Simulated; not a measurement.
# The substitutional impurity O_N in AlN (P6_3mc) at charge 0, part 2 of 2

Aim: the structure, spin and electronic states of O_N in AlN (P6_3mc) with charge 0. The model is a cell of 72 host atoms with 1 N taken out and 1 O put in.

Plane-wave PAW DFT, r2SCAN; relaxation and single points of a defect supercell.

So far: The starting structure; Relaxing the atoms, r2SCAN.

## Step 2: Relaxing the atoms, r2SCAN (continued)

Level of this step: plane-wave PAW DFT, r2SCAN; relaxation of all atoms of a defect supercell; PAW set soft_1.

Relaxation path:

```csv
step,energy less that of the first step (eV),largest force component (eV/Å)
1,0.0000,2.4438
2,-1.6216,1.3328
3,-2.4641,0.5188
4,-2.6130,0.1935
5,-2.6275,0.0872
6,-2.6307,0.1055
7,-2.6324,0.0290
8,-2.6326,0.0148
```

The atoms that moved most (Å, from the sites as typed, ahead of the random displacement, the mean shift of all atoms taken out):

```csv
atom,dx,dy,dz,length
O35,0.154,0.092,-0.164,0.243
Al34,-0.018,-0.125,0.061,0.140
Al26,-0.115,0.046,0.060,0.138
Al33,0.030,0.016,-0.118,0.123
Al58,0.067,0.040,-0.010,0.079
N27,-0.051,0.040,0.026,0.069
N43,0.007,-0.062,0.026,0.067
N32,0.014,-0.031,0.056,0.066
```

The largest force component ends at 0.0148 eV/Å, within the tolerance of 0.02 eV/Å. The energy fell by 2.63 eV, counted from the randomly displaced start.

Neighbours of O35 at the end:

```csv
atom,distance (Å)
Al58,1.849
Al33,1.860
Al34,2.025
Al26,2.029
N60,2.872
N59,2.959
N67,2.960
N36,2.991
N28,2.996
```

## Step 3: Levels and charges at this geometry

The relaxed structure is kept and the sampling changed to a 2×2×2 shifted mesh. This run also reports how far each state near the gap is spread, and the spin density at the nuclei.

The sampling is now a 2×2×2 shifted mesh.

File q0_M1.point/input.yaml:

```yaml
crystal:
  checkpoint: "../q0_M1.relax.run"
  host: checkpoint
basis:
  ecutwfc: 500
  xc_grid: 2
hamiltonian:
  xc: r2scan
  pseudopotentials: { kind: paw, paw: { folder: soft_1 } }
kpoints:
  mp_grid: { grid: [2, 2, 2], shift: [0.5, 0.5, 0.5] }
magnetization:
  spin_polarized: true
  initial_magnetization: 1
  spin_locking: { lock_magnetization: hard }
scf:
  occupations: { method: fermi_dirac, width: 0.01 }
  max_iter: 100
output:
  forces: true
  eigenvalues: true
  charged_corrections:
    epsilon: [4.49, 4.49, 4.72]
    static_epsilon: [8.15, 8.15, 9.65]
    defect_position: [0.555556, 0.444444, 0.440398]
  eigenstates: { localisation: true }
  populations: true
  efg: {}
checkpoint:
  read: "../q0_M1.relax.run"
  write: "../q0_M1.point.run"
  compress: false
  write_wavefunctions: false
  write_every: 100000
```

Started as:

```bash
$ dft run input.yaml --threads 4 --pin off --max-ram 7536MiB --backend cpu --events-out ev --progress --plain --runs-dir out
```

Numbers of over 12 decimals in the logs are rounded to 6 here.

Log:

```text
[...]
crystal.checkpoint: the structure is that of <dir>, a `relax` run, at its step 8: its result, under r2scan at a charge of 0 e; 72 atoms read, 0 with a starting moment; crystal.structure_sha256 for this input is
[...]
Crystal: 72 atoms, lattice volume = 748.907 Å³
Basis set: ecut = 500 eV, 18913 PW (Γ), exchange–correlation on 144×144×150 points (8 copies of the dense FFT grid, shifted against one another)
Bands: 217, of which v1, the nominal top of the filled ones, is band 145 counted from 1 (144 counted from 0)
Symmetry: 1 space group operations
[...]
k-points: 4 of 8 (time reversal used)
[...]
Stability of the state it starts from, as read at its close in the collinear treatment: not read, because the mixer in use, unlike msr1, does not test its closes by its own steps (another_mixer); its run was given moments
Starting moments: Σ|m| = 1 μB on 72 of 72 sites; this step starts from the density that it was given
[...]
SCF iter  10: F=-33606.281107 eV  HF=-33606.281107 eV  |F-HF|=6.77e-10  |Δ(HF+E_count)|=   1.09e-9  Δρ=4.02e-7 (↑4.02e-7 ↓3.90e-7)  dr2=3.21e-9  dr2_τ=3.69e-11  dr2_m=1.27e-10  M=1.000 μB ∫|m|=1.089 μB  ethr=5.73e-12  ⟨swp⟩=2.5  Hψ=2928  notcnv=0
SCF 1 converged in 10 iterations: F = -33606.281107 eV  dr2 = 3.21e-9
[...]
this state was not tested for a lower state beside it, because the mixer in use, unlike msr1, does not test its closes by its own steps (another_mixer; see scf.mixing.algorithm and scf.lower_state_search)
SCF converged after 10 iterations
Magnetization: 1.0000 μB (145.0000 up, 144.0000 down)
Absolute magnetization: 1.0945 μB (∫|ρ↑−ρ↓|, with the PAW one-centre terms)
[...]
Per-site moments (μB) at R_I (Å): [(0.000271513, 0.773355), (0.0029997, 0.780037), (0.042288, 0.767145), [... 69 left out ...]
Free energy (F): -33606.281107 eV
[...]
Internal energy: -33606.281107 eV  (E = F + TS)
E sigma→0 (E₀):  -33606.281107 eV
Fermi energy:    11.496295 (↑ 11.670491, ↓ 9.413660) eV
[...]
--- Forces (eV/Å), atoms counted from 1 ---
  atom   1  Al     0.02385426    -0.01970001    -0.02821477
  atom   2  Al    -0.04637834    -0.01607170    -0.03521607
  [... 23 atoms left out ...]
  atom  26  Al     0.03136881    -0.04780974    -0.04329042
  atom  27  N      0.03042204    -0.01429696     0.02429939
  atom  28  N     -0.04127991     0.03233674     0.02143271
  [... 4 atoms left out ...]
  atom  33  Al     0.03292023    -0.00947763    -0.03833458
  atom  34  Al    -0.01212507     0.08611282    -0.05923790
  atom  35  O     -0.03540873    -0.03029368     0.07012046
  atom  36  N     -0.03989219     0.02252164     0.01945301
  [... 6 atoms left out ...]
  atom  43  N      0.03862349    -0.00865024     0.03021051
  [... 14 atoms left out ...]
  atom  58  Al    -0.01739009     0.02679622    -0.01232513
  [... 5 atoms left out ...]
  atom  64  N     -0.04075203     0.01394068     0.02313951
  [... 8 atoms left out ...]
  max |Σ_I F_I| component: 2.08e-2 eV/Å
--- PAW observables at the nuclei: V_zz in 10²¹ V/m², potentials from the cell's mean, atoms counted from 1 ---
  [... 50 lines on atoms farther from the defect left out ...]
  atom  26  Al V_zz =    +2.938631   η = 0.0792   by run symmetry: allowed
            electrostatic potential = -1230.260484 V   contact ρ = 10108.120999 e/Å³   contact ρ_s (e/Å³): all electrons +1.185666, valence +1.151821
  atom  27  N  V_zz =    +0.940642   η = 0.2017   by run symmetry: allowed
[...]
atom  28  N  V_zz =    +0.196923   η = 0.6801   by run symmetry: allowed
[...]
atom  33  Al V_zz =    +3.461399   η = 0.1235   by run symmetry: allowed
[...]
atom  34  Al V_zz =    +2.900874   η = 0.0990   by run symmetry: allowed
[...]
atom  35  O  V_zz =    +1.559272   η = 0.5668   by run symmetry: allowed
[...]
atom  36  N  V_zz =    +0.176038   η = 0.7286   by run symmetry: allowed
[...]
atom  43  N  V_zz =    +0.939362   η = 0.1953   by run symmetry: allowed
[...]
atom  58  Al V_zz =    +2.733811   η = 0.4846   by run symmetry: allowed
[...]
atom  64  N  V_zz =    +0.464524   η = 0.2990   by run symmetry: allowed
[...]
--- Band table (eV; the first three rows and the last of 8) ---
[...]
[... further k-points left out ...]
--- Löwdin populations: 72 sites ---
  site symbol       q [e]    m [muB]
     0     Al      1.8601     0.0011
     1     Al      1.9028     0.0515
  [... 23 atoms left out ...]
    25     Al      1.9793     0.2225
    26      N      6.0508    -0.0000
    27      N      6.0706     0.0005
  [... 4 atoms left out ...]
    32     Al      1.8164     0.0068
    33     Al      1.9790     0.2223
    34      O      6.8138     0.0897
    35      N      6.0707     0.0005
  [... 6 atoms left out ...]
    42      N      6.0507     0.0000
  [... 14 atoms left out ...]
    57     Al      1.8211     0.0093
  [... 5 atoms left out ...]
    63      N      6.0597     0.0024
  [... 8 atoms left out ...]
  spilling = 0.008562 (of n_electrons = 289.000000)
```

It took 3.6 min on 4 threads of Intel Xeon Platinum 8259CL at 2.50GHz (Skylake/Cascade Lake), shared host; peak memory 4.6 GiB; 13 min of CPU time.

Under r2SCAN at a 2×2×2 shifted mesh the largest force component on this structure is 0.09 eV/Å.

States next to the filling edge at the first k-point, on the run's own zero (eigenstates.tsv). The participation number counts the atoms that a state is spread over, of 72; bands count from 0.

```csv
spin,band,energy (eV),occupation,participation,largest share on,share
down,138,6.321,1.00,40.8,N39,0.05
down,139,6.361,1.00,40.0,N40,0.04
down,140,6.505,1.00,40.9,N39,0.05
down,141,6.542,1.00,39.1,N51,0.05
down,142,6.590,1.00,36.0,N15,0.05
down,143,6.695,1.00,41.2,N27,0.04
down,144,12.402,0.00,21.7,O35,0.11
down,145,12.854,0.00,65.9,Al34,0.03
down,146,12.896,0.00,65.3,N44,0.02
down,147,13.030,0.00,67.0,Al34,0.02
down,148,13.156,0.00,64.7,Al62,0.03
up,139,6.349,1.00,40.3,N63,0.05
up,140,6.492,1.00,40.5,N39,0.05
up,141,6.530,1.00,39.5,N51,0.05
up,142,6.580,1.00,36.0,N15,0.05
up,143,6.686,1.00,40.6,N51,0.04
up,144,10.884,1.00,9.7,Al34,0.19
up,145,12.666,0.00,48.3,O35,0.05
up,146,12.873,0.00,67.0,Al58,0.02
up,147,12.961,0.00,67.4,N36,0.02
up,148,13.082,0.00,63.7,Al22,0.03
up,149,13.158,0.00,64.6,Al54,0.03
```

Under r2SCAN at the first k-point of a 2×2×2 shifted mesh, the highest filled state is spin up, spread over 10 of 72 atoms, and the lowest empty one, 1.52 eV above it, is spin down, spread over 22 of 72 atoms.

Valence electrons by atom (Löwdin), nearest atoms first, with the excess over far atoms of the same element, which can also hold differences between inequivalent host sites (the log counts sites from 0):

```csv
atom,distance from the centre (Å),electrons,excess
O35,0.24,6.814,-
Al34,1.86,1.979,0.114
Al26,1.87,1.979,0.115
Al58,1.96,1.821,-0.044
Al33,2.02,1.816,-0.048
N64,3.02,6.060,-0.009
N43,3.05,6.051,-0.018
N27,3.05,6.051,-0.018
```

The largest moments in the atoms' spheres: O35 0.08, N3 0.04, N11 0.04, N40 0.04, N32 0.04, Al26 0.03 μB.

Contact couplings A = (2/3) μ0 ge μB gN μN ρs / (2S h), for each element's most abundant magnetic isotope:

```csv
atom,isotope,distance from the centre (Å),contact spin density (e/Å³),A (MHz)
O35,17O,0.24,2.55,-229.1
Al26,27Al,1.87,1.19,204.8
Al34,27Al,1.86,1.18,203.9
N40,14N,3.13,0.654,31.3
N32,14N,3.13,0.652,31.2
N11,14N,3.15,0.634,30.4
N3,14N,3.16,0.632,30.3
Al45,27Al,4.39,0.167,28.8
Al29,27Al,4.40,0.166,28.6
Al10,27Al,4.78,0.144,24.9
```

From the caveats of place-levels on the r2SCAN run of this state at a 2×2×2 shifted mesh, each cut to its opening words:

- charge 0 (1 μB): its displacements don't fall off away from the defect: farther atoms stand 0.012 Å off the host's places
- charge 0 (1 μB): flagged: stability check not made

## Step 4: What came out

```yaml
charge: 0
total_moment: 1.00 μB, locked in the input
energy_gained_in_the_first_finished_relaxation_of_this_state_as_set_up: 2.63 eV, from the randomly displaced start
largest_displacement_from_the_ideal_sites: 0.24 Å
neighbours_of_o35: Al 1.85, Al 1.86, Al 2.03, Al 2.03, N 2.87, N 2.96, N 2.96, N 2.99, N 3.00 Å
move_of_o35_off_its_site: 0.24 Å
highest_filled_state_at_the_first_k_point: spin up, spread over 10 of 72 atoms
lowest_empty_state_at_the_first_k_point: 1.52 eV above it, spin down, spread over 22 of 72 atoms
largest_contact_hyperfine_coupling: -229 MHz (17O, O35)
```

**Reading.** At charge 0 the cell relaxes by 2.63 eV from its start (a figure that depends in part on that start) in its first finished relaxation; after the last one (r2SCAN) atoms stand up to 0.24 Å from the ideal sites; at the first k-point the highest filled state is spread over 10 of 72 atoms and the lowest empty one lies 1.52 eV above it. place-levels (r2SCAN) holds charge 0 at 1 μB, and puts (+1/0) at 4.73 eV (no change of the lowest state) and (0/−1) at 4.51 eV (no change of the lowest state) above the valence top, with a gap of 4.88 eV. The energy fell by 2.633 eV from the randomly displaced start; against the sites as typed, O35 ends farthest off, by 0.24 Å, once the mean shift is taken out. Keep in mind: r2SCAN makes the gap too small and tends to spread out bound carriers.

[Logs are printed without paths, hosts, clocks, repeated set-up lines and the standing remarks that a program may print on its own settings, such as how far it seeks lower states.]

[Hosts, paths, dates, database ids (printed as entryN), source tags and the programs' standing remarks are cut or masked in the printed files.]

[A defect's name tells the site on which it was built; relaxed atoms can leave that site.]

[For some hosts the program warned that the k-mesh of the response run may be too coarse for force constants and the static dielectric constant; such warnings are not shown here.]
